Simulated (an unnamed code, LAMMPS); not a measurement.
# Liquid hydrogen fluoride at 293 K (116 atoms): cost and accuracy of settings

One fixed geometry of liquid hydrogen fluoride at 293 K (116 atoms) is solved on a ladder of settings. A setting counts as converged where the r.m.s. difference of forces stays under 1 % of the r.m.s. force.

Method: Kohn-Sham DFT, PBE, PAW (set soft_2), plane waves, in the unnamed code.

**Experiments to compare with.** Intramolecular bond length from neutron diffraction on liquid DF at 293 K by Deraman et al. (1985), quoted for comparison with the model (as quoted in “Towards an effective potential for the monomer, dimer, hexamer, solid   and liquid forms of hydrogen fluoride”, 1999, arxiv:cond-mat/9903051): nearest F–H distance 0.958 Å at 293 K; nearest F–F distance 2.56 Å at 293 K.

This is a report of a sequence of runs, with most program output left out.

## (1) Starting point

The cell holds 116 atoms: 58 F and 58 H. Cell: a = 12.400 Å, b = 12.400 Å, c = 12.400 Å, α = 90.0°, β = 90.0°, γ = 90.0°. 58 hydrogen fluoride placed at random, at 1.01 g/cm³; overlaps pushed apart, then 10 ps at 393 K with a harmonic two-site HF with charges of 0.5 e and a 12-6 site on F. Snapshot after 20 ps at 293 K and fixed volume.

Before any run, some limits are plain. The starting topology of bonds comes from the classical model, and needn't be the one that DFT or experiment would give. Only the Γ point is sampled, in a cell whose shortest periodic width is 12 Å.

## (2) Making the structure

A classical potential makes the cell.

This step: classical MD, a harmonic two-site HF with charges of 0.5 e and a 12-6 site on F (LAMMPS 22 Jul 2025 - Update 4).

Input file in.lmp:

```
# liquid hydrogen fluoride
units real
atom_style full
boundary p p p
bond_style harmonic
angle_style harmonic
dihedral_style opls
improper_style harmonic
special_bonds lj 0 0 0.5 coul 0 0 0.75
read_data data.lmp
neigh_modify delay 0 every 1 check yes one 4000
comm_modify cutoff 12.0
timestep 0.5
thermo_style custom step time temp pe press density
thermo_modify norm yes
# push overlapping molecules apart
pair_style soft 2.6
pair_coeff * * 0.0
variable a equal ramp(1,60)
fix ad all adapt 1 pair soft a * * v_a
velocity all create 393 68687 mom yes dist gaussian
fix lim all nve/limit 0.03
fix lan all langevin 393 393 50 68688 zero yes
thermo 1000
run 3000 post no
unfix ad
pair_style lj/cut/coul/long 9.0
pair_modify mix arithmetic tail yes
pair_coeff 1 1 0.1200 2.8300   # F
pair_coeff 2 2 0.0000 1.0000   # H
kspace_style pppm 1.0e-4
thermo 100
minimize 1e-5 1e-3 300 3000
reset_timestep 0
# [... 14 lines left out ...]
compute msd all msd com yes
thermo 5000
fix md all nvt temp 293 293 100
run 20000 post no
print "== T293: mean square displacement over the hold $(c_msd[4]:%.2f) A^2"
unfix md
uncompute msd
write_dump all custom T293.dump id type xs ys zs modify sort id
```

The run is started by

```console
> lmp -in in.lmp -log none -nocite
```

The input also reads data.lmp (atoms, bonds and types; not printed here).

## (3) Plane-wave single point

The first run fixes the reference, at a cutoff of 420 eV.

Input file input.yaml:

```yaml
crystal:
  lattice:
    - [12.40002, 0.0, 0.0]
    - [0.0, 12.40002, 0.0]
    - [0.0, 0.0, 12.40002]
  atoms:
    - { symbol: F, position: [0.85415, 0.07137, 0.41753] }
    - { symbol: H, position: [0.8912, 0.01942, 0.46133] }
    - { symbol: F, position: [0.51255, 0.31784, 0.78312] }
    - { symbol: H, position: [0.54518, 0.30103, 0.71684] }
    - { symbol: F, position: [0.29667, 0.70019, 0.25713] }
    - { symbol: H, position: [0.2496, 0.6636, 0.20981] }
    - { symbol: F, position: [0.15987, 0.02404, 0.32897] }
    - { symbol: H, position: [0.15169, 0.99407, 0.2589] }
    - { symbol: F, position: [0.38014, 0.49663, 0.41292] }
    - { symbol: H, position: [0.37001, 0.53032, 0.48021] }
    - { symbol: F, position: [0.79499, 0.19658, 0.30542] }
    - { symbol: H, position: [0.81956, 0.14329, 0.35666] }
    - { symbol: F, position: [0.26134, 0.25833, 0.25581] }
    - { symbol: H, position: [0.28184, 0.1871, 0.22512] }
    - { symbol: F, position: [0.14712, 0.71, 0.78471] }
    - { symbol: H, position: [0.07145, 0.69415, 0.80029] }
    - { symbol: F, position: [0.38295, 0.06579, 0.83887] }
    - { symbol: H, position: [0.34375, 0.09323, 0.77596] }
    - { symbol: F, position: [0.29257, 0.60969, 0.74042] }
    - { symbol: H, position: [0.23339, 0.65326, 0.76511] }
    - { symbol: F, position: [0.87804, 0.58277, 0.33979] }
    - { symbol: H, position: [0.8453, 0.54379, 0.28018] }
    - { symbol: F, position: [0.10731, 0.90826, 0.7971] }
    - { symbol: H, position: [0.08233, 0.95673, 0.85576] }
    - { symbol: F, position: [0.02147, 0.2311, 0.18207] }
    - { symbol: H, position: [0.00688, 0.273, 0.24433] }
    - { symbol: F, position: [0.65039, 0.9438, 0.43701] }
    - { symbol: H, position: [0.67543, 0.88478, 0.39184] }
    - { symbol: F, position: [0.37408, 0.91059, 0.54034] }
    - { symbol: H, position: [0.37828, 0.87614, 0.47322] }
    - { symbol: F, position: [0.59245, 0.10236, 0.49727] }
    - { symbol: H, position: [0.6168, 0.03004, 0.47946] }
    - { symbol: F, position: [0.79558, 0.35847, 0.88403] }
    - { symbol: H, position: [0.82744, 0.32322, 0.82509] }
    - { symbol: F, position: [0.17368, 0.43141, 0.24852] }
    - { symbol: H, position: [0.20731, 0.36112, 0.25682] }
    - { symbol: F, position: [0.10106, 0.93777, 0.16644] }
    - { symbol: H, position: [0.12143, 0.90635, 0.09843] }
    - { symbol: F, position: [0.15205, 0.44296, 0.7916] }
    - { symbol: H, position: [0.22308, 0.42748, 0.81653] }
    - { symbol: F, position: [0.66111, 0.58898, 0.98748] }
    - { symbol: H, position: [0.59843, 0.56908, 0.0263] }
    - { symbol: F, position: [0.4542, 0.28817, 0.41062] }
    - { symbol: H, position: [0.52135, 0.30068, 0.38822] }
    - { symbol: F, position: [0.3083, 0.14572, 0.70099] }
    - { symbol: H, position: [0.2953, 0.18747, 0.63791] }
    - { symbol: F, position: [0.18825, 0.85803, 0.02557] }
    - { symbol: H, position: [0.2269, 0.85584, 0.95736] }
    - { symbol: F, position: [0.3943, 0.87874, 0.71835] }
    - { symbol: H, position: [0.39389, 0.9024, 0.64569] }
    - { symbol: F, position: [0.04679, 0.02514, 0.93118] }
    - { symbol: H, position: [0.01522, 0.09412, 0.95015] }
    - { symbol: F, position: [0.81662, 0.60609, 0.8915] }
    - { symbol: H, position: [0.75559, 0.58706, 0.93395] }
    - { symbol: F, position: [0.97872, 0.67423, 0.82468] }
    - { symbol: H, position: [0.91395, 0.63883, 0.85238] }
    - { symbol: F, position: [0.32393, 0.22842, 0.52898] }
    - { symbol: H, position: [0.36133, 0.24295, 0.46081] }
    - { symbol: F, position: [0.75387, 0.3886, 0.05637] }
    - { symbol: H, position: [0.75876, 0.37049, 0.97874] }
    - { symbol: F, position: [0.64486, 0.3092, 0.33149] }
    - { symbol: H, position: [0.70519, 0.2664, 0.31163] }
    - { symbol: F, position: [0.13783, 0.56331, 0.97367] }
    - { symbol: H, position: [0.14604, 0.59762, 0.03965] }
    - { symbol: F, position: [0.42281, 0.11502, 0.01078] }
    - { symbol: H, position: [0.40701, 0.07999, 0.94239] }
    - { symbol: F, position: [0.0141, 0.46032, 0.67864] }
    - { symbol: H, position: [0.07199, 0.45675, 0.737] }
    - { symbol: F, position: [0.00712, 0.17977, 0.64282] }
    - { symbol: H, position: [0.04871, 0.16741, 0.57821] }
    - { symbol: F, position: [0.70159, 0.79611, 0.31201] }
    - { symbol: H, position: [0.73608, 0.79148, 0.24273] }
    - { symbol: F, position: [0.77854, 0.79731, 0.14689] }
    - { symbol: H, position: [0.75929, 0.80806, 0.07284] }
    - { symbol: F, position: [0.86454, 0.25444, 0.73828] }
    - { symbol: H, position: [0.91976, 0.20941, 0.70281] }
    - { symbol: F, position: [0.17009, 0.5943, 0.16353] }
    - { symbol: H, position: [0.14519, 0.53096, 0.19934] }
    [... 32 atom lines left out ...]
    - { symbol: F, position: [0.36845, 0.5472, 0.57992] }
    - { symbol: H, position: [0.34302, 0.5758, 0.64695] }
    - { symbol: F, position: [0.78936, 0.50857, 0.19224] }
    - { symbol: H, position: [0.75518, 0.45546, 0.14817] }
    - { symbol: F, position: [0.92702, 0.94414, 0.51994] }
    - { symbol: H, position: [0.98304, 0.89808, 0.54742] }
kpoints:
  mp_grid: { grid: [1, 1, 1] }
hamiltonian:
  xc: pbe
scf:
  occupations: { method: fermi_dirac, width: 0.05 }
output:
  forces: true
  stress: true
  populations: true
  dos:
    method: { smearing: { sigma: 0.1 } }
    de: 0.1
    projected: { site_lists: { F: [F], H: [H] } }
  eigenvalues: true
  write_density: true
  write_potential: true
  volumetric_format: npy
```

The run is started by

```console
> dft run input.yaml --threads 4 --pin off --max-ram 8192MiB --backend cpu --events-out ev --progress --plain --runs-dir out
```

It took 9.8 s on 4 threads of AMD EPYC 9R45, shared host; peak memory 2.3 GiB; 34 s of CPU time.

The program notes that the exchange-correlation potential is rough where the density is thin.

Numbers from this run:

```yaml
free_energy: -47815.9202 eV
free_energy_per_atom: -412.2062 eV/atom
scf_cycles: 9
pressure: 3.763 GPa
r_m_s_force_component: 0.7901 eV/Å
longest_force: 4.012 eV/Å
fermi_energy: -2.34 eV
spacing_of_highest_filled_and_lowest_empty_level: 7.173 eV
spilling_of_the_projection: 0.00685
```

The r.m.s. force component of 0.79 eV/Å and the pressure of 3.8 GPa set the scale for the differences below.

## (4) Cutoff 600 eV

The basis is enlarged, to see how much basis error the reference still holds. It goes from 420 to 600 eV.

input.yaml, the sections that differ from step 3:

```yaml
output:
  forces: true
  stress: true
  populations: true
  dos:
    method: { smearing: { sigma: 0.15 } }
    de: 0.1
    projected: { site_lists: { F: [F], H: [H] } }
  eigenvalues: true
basis:
  ecutwfc: "600 eV"
# crystal, kpoints, hamiltonian, scf: as in step 3
```

Run time: 14 s. Hardware: 4 threads; peak memory 3.3 GiB.

Forces differ from the reference by 11 meV/Å r.m.s., 1.3 % of their size, over a tolerance of 1 %; the energy by -5.1 meV/atom and the pressure by -0.035 GPa. This is the tighter run, so the reference isn't converged in this setting (nor is this run shown to be).

## (5) Functional PBEsol

PBEsol restores the gradient expansion of exchange for slowly varying densities and usually gives shorter bonds in solids than PBE.

This step: Kohn-Sham DFT, PBEsol, PAW (set soft_2), plane waves (unnamed code).

Edit input.yaml of step 4 so:

```diff
@@ -10,3 +10,3 @@
 hamiltonian:
-  xc: pbe
+  xc: pbesol
 scf:
@@ -22,3 +22 @@
   eigenvalues: true
-basis:
-  ecutwfc: "600 eV"
```

Run time: 8.9 s. Hardware: 4 threads; peak memory 2.3 GiB.

Forces differ from the reference by 122 meV/Å r.m.s., 15 % of their size; the pressure by -0.45 GPa and the gap by +0.11 eV.

## (6) Cutoff 200 eV

The basis is cut, and this run measures the price in accuracy. It goes from 420 to 200 eV.

This step: Kohn-Sham DFT, PBE, PAW (set soft_2), plane waves (unnamed code).

input.yaml, the sections that differ from step 5:

```yaml
hamiltonian:
  xc: pbe
output:
  forces: true
  stress: true
  populations: true
  dos:
    method: { smearing: { sigma: 0.1 } }
    de: 0.1
    projected: { site_lists: { F: [F], H: [H] } }
  eigenvalues: true
basis:
  ecutwfc: "200 eV"
# crystal, kpoints, scf: as in step 5
```

It took 3.4 s on 4 threads; peak memory 0.98 GiB; 12 s of CPU time.

The program notes that the cutoff lies under the one recommended for these potentials.

Forces differ from the reference by 1180 meV/Å r.m.s., 149 % of their size, far over a tolerance of 1 %; the energy by +5506 meV/atom, the pressure by -4.7 GPa and the gap by -0.053 eV. The setting is coarser than the default on purpose.

## (7) Spin polarised

Spin is switched on, but no starting moments are typed.

input.yaml, the sections that differ from step 6:

```yaml
scf:
  occupations: { method: fermi_dirac, width: 0.05 }
  lower_state_search: "off"
output:
  forces: true
  stress: true
  populations: true
  dos:
    method: { smearing: { sigma: 0.08 } }
    de: 0.1
    projected: { site_lists: { F: [F], H: [H] } }
  eigenvalues: true
magnetization:
  spin_polarized: true
# crystal, kpoints, hamiltonian: as in step 6
# basis: removed
```

Run time: 9.6 s. Hardware: 4 threads; peak memory 2.6 GiB; 36 s of CPU time.

The program notes that spin was on with no starting moments.

Keys that differ from the reference: magnetization.spin_polarized = true and scf.lower_state_search = "off".

Forces differ from the reference by 0.012 meV/Å r.m.s., 0.0015 % of their size. The run ended on the unpolarised solution; from a start without moments that doesn't show that none is preferred.

The run gave:

```
free energy                                      : -47815.9202 eV
free energy per atom                             : -412.2062 eV/atom
SCF cycles                                       : 10
pressure                                         : 3.763 GPa
r.m.s. force component                           : 0.7901 eV/Å
longest force                                    : 4.012 eV/Å
Fermi energy                                     : -2.34 eV
gap (highest filled to lowest empty level) : 7.173 eV
spilling of the projection                       : 0.00685
```

Length of the force by element:

| element | coordination | atoms | mean length of the force (eV/Å) | spread | least | most |
| --- | --- | --- | --- | --- | --- | --- |
| F | all | 58 | 1.45 | 0.606 | 0.330 | 3.07 |
| H | all | 58 | 0.971 | 0.590 | 0.0961 | 4.01 |

Löwdin charges by element (they lack the spilled electrons, 0.027 e an atom on average):

| element | coordination | atoms | mean charge (e) | spread | least | most |
| --- | --- | --- | --- | --- | --- | --- |
| F | all | 58 | -0.439 | 0.0266 | -0.490 | -0.380 |
| H | all | 58 | 0.493 | 0.0087 | 0.475 | 0.514 |

Density of states as counts of states in windows of 1 eV (from the Fermi level), total and the larger projections:

| from (eV) | to (eV) | total up | total down | F p | H s |
| --- | --- | --- | --- | --- | --- |
| -18 | -13 | 0.0 | 0.0 | 0.0 | 0.0 |
| -13 | -12 | 0.9 | 0.9 | 1.4 | 0.4 |
| -12 | -11 | 10.3 | 10.3 | 15.2 | 4.2 |
| -11 | -10 | 10.3 | 10.3 | 15.6 | 3.6 |
| -10 | -9 | 6.2 | 6.2 | 9.7 | 1.7 |
| -9 | -8 | 8.8 | 8.8 | 14.2 | 1.8 |
| -8 | -7 | 8.5 | 8.5 | 14.6 | 1.1 |
| -7 | -6 | 12.6 | 12.6 | 23.2 | 0.8 |
| -6 | -5 | 42.0 | 42.0 | 83.1 | 0.2 |
| -5 | -4 | 60.1 | 60.1 | 119.7 | 0.1 |
| -4 | -3 | 14.2 | 14.2 | 28.3 | 0.0 |
| -3 | 3 | 0.0 | 0.0 | 0.0 | 0.0 |
| 3 | 4 | 1.0 | 1.0 | 0.0 | 1.2 |
| 4 | 5 | 6.0 | 6.0 | 0.4 | 6.3 |

The curve was stored every 0.10 eV, coarse against its broadening of 0.08 eV, so these counts are rough.

Between -26 and -18 eV lie 103 more states.

The levels nearest the highest filled one (over half full), pooled over k-points and spins:

| level less the highest filled one (eV) | occupation |
| --- | --- |
| -0.0883 | 1 |
| -0.0883 | 1 |
| -0.0659 | 1 |
| -0.0659 | 1 |
| 0 | 1 |
| 0 | 1 |
| 7.17 | 0 |
| 7.17 | 0 |
| 8.17 | 0 |
| 8.17 | 0 |
| 8.28 | 0 |
| 8.28 | 0 |

## (8) A run with a doubtful setting

A doubtful change is made on purpose, to see how the program answers.

This step: Kohn-Sham DFT, PBE, PAW (set soft_2), localised support functions (low) (unnamed code).

input.yaml, the sections that differ from step 7:

```yaml
scf:
  occupations: { method: fermi_dirac, width: 0.05 }
  eigensolver: { kind: { support_functions: { accuracy: low } } }
  max_iter: 60
  mixing: { beta: 1.0, preconditioner: none, ndim: 1 }
output:
  forces: true
# crystal, kpoints, hamiltonian: as in step 7
# magnetization: removed
```

The job ended after 2.6 min (4 threads; peak memory 4 GiB).

Residual by cycle:

cycle, log10 residual and a bar from the least value:
```
        1        1.7 ###################
        6        3.3 ########################
       11        5.4 ##############################
       16        5.4 ##############################
       21        5.5 ##############################
       26        5.5 ##############################
       30        5.4 ##############################
       35        5.4 ##############################
       40        5.5 ##############################
       45        1.0 #################
       50       -2.1 #########
       55       -5.2
```

The run was cut off at its time limit.

After 55 cycles the residual stands at 6.9e-6.

The change made on purpose: support_functions.accuracy = "low", scf.mixing.beta = 1.0, scf.mixing.ndim = 1 and scf.mixing.preconditioner = "none".

## (9) Changed: total_charge = -1

Changed here: total_charge = -1.

This step: Kohn-Sham DFT, PBE, PAW (set soft_2), plane waves (unnamed code).

input.yaml, the sections that differ from step 8:

```yaml
scf:
  occupations: { method: fermi_dirac, width: 0.05 }
output:
  forces: true
  stress: true
  populations: true
  dos:
    method: { smearing: { sigma: 0.1 } }
    de: 0.1
    projected: { site_lists: { F: [F], H: [H] } }
  eigenvalues: true
total_charge: -1
# crystal, kpoints, hamiltonian: as in step 8
```

Run time: 9.6 s. Hardware: 4 threads; peak memory 2.3 GiB; 36 s of CPU time.

Forces differ from the reference by 29 meV/Å r.m.s., 3.7 % of their size.

## (10) Cost against change

Each row is set against the plane-wave reference (Kohn-Sham DFT, PBE, PAW (set soft_2), plane waves; r.m.s. force component 0.790 eV/Å). Energies are set beside the reference only for runs with its functional, potentials and electron count. The program adds a Pulay correction for the finite basis to its stress, so pressure follows the cutoff otherwise than in a code without one. Times are for 4 threads of AMD EPYC 9R45, shared host. The reference's time includes grids, which some other runs skip.

| run | Δ force, r.m.s. (meV/Å) | share of r.m.s. force (%) | Δ energy (meV/atom) | Δ pressure (GPa) | Δ gap (eV) | cycles | time | host memory (GiB) |
| --- | --- | --- | --- | --- | --- | --- | --- | --- |
| reference | - | - | - | - | - | 9 | 9.8 s | 2.3 |
| cutoff 600 eV | 10.7 | 1.35 | -5.10 | -0.0354 | -6.0e-4 | 9 | 14 s | 3.3 |
| functional PBEsol | 122 | 15.5 | - | -0.450 | 0.113 | 9 | 8.9 s | 2.3 |
| cutoff 200 eV | 1180 | 149 | 5506 | -4.71 | -0.0529 | 9 | 3.4 s | 0.98 |
| spin polarised § | 0.012 | 0.0015 | 0 | 0 | 0 | 10 | 9.6 s | 2.6 |
| total_charge = -1 | 29.3 | 3.71 | - | - | - | 11 | 9.6 s | 2.3 |

§ No starting moments were typed, so this run doesn't test for magnetism.

(Part 1 of 2 ends here.)

[Logs are printed without paths, hosts, clocks, repeated set-up lines and the standing remarks that a program may print on its own settings, such as how far it seeks lower states.]

[Hosts, paths, dates, database ids (printed as entryN), source tags and the programs' standing remarks are cut or masked in the printed files.]
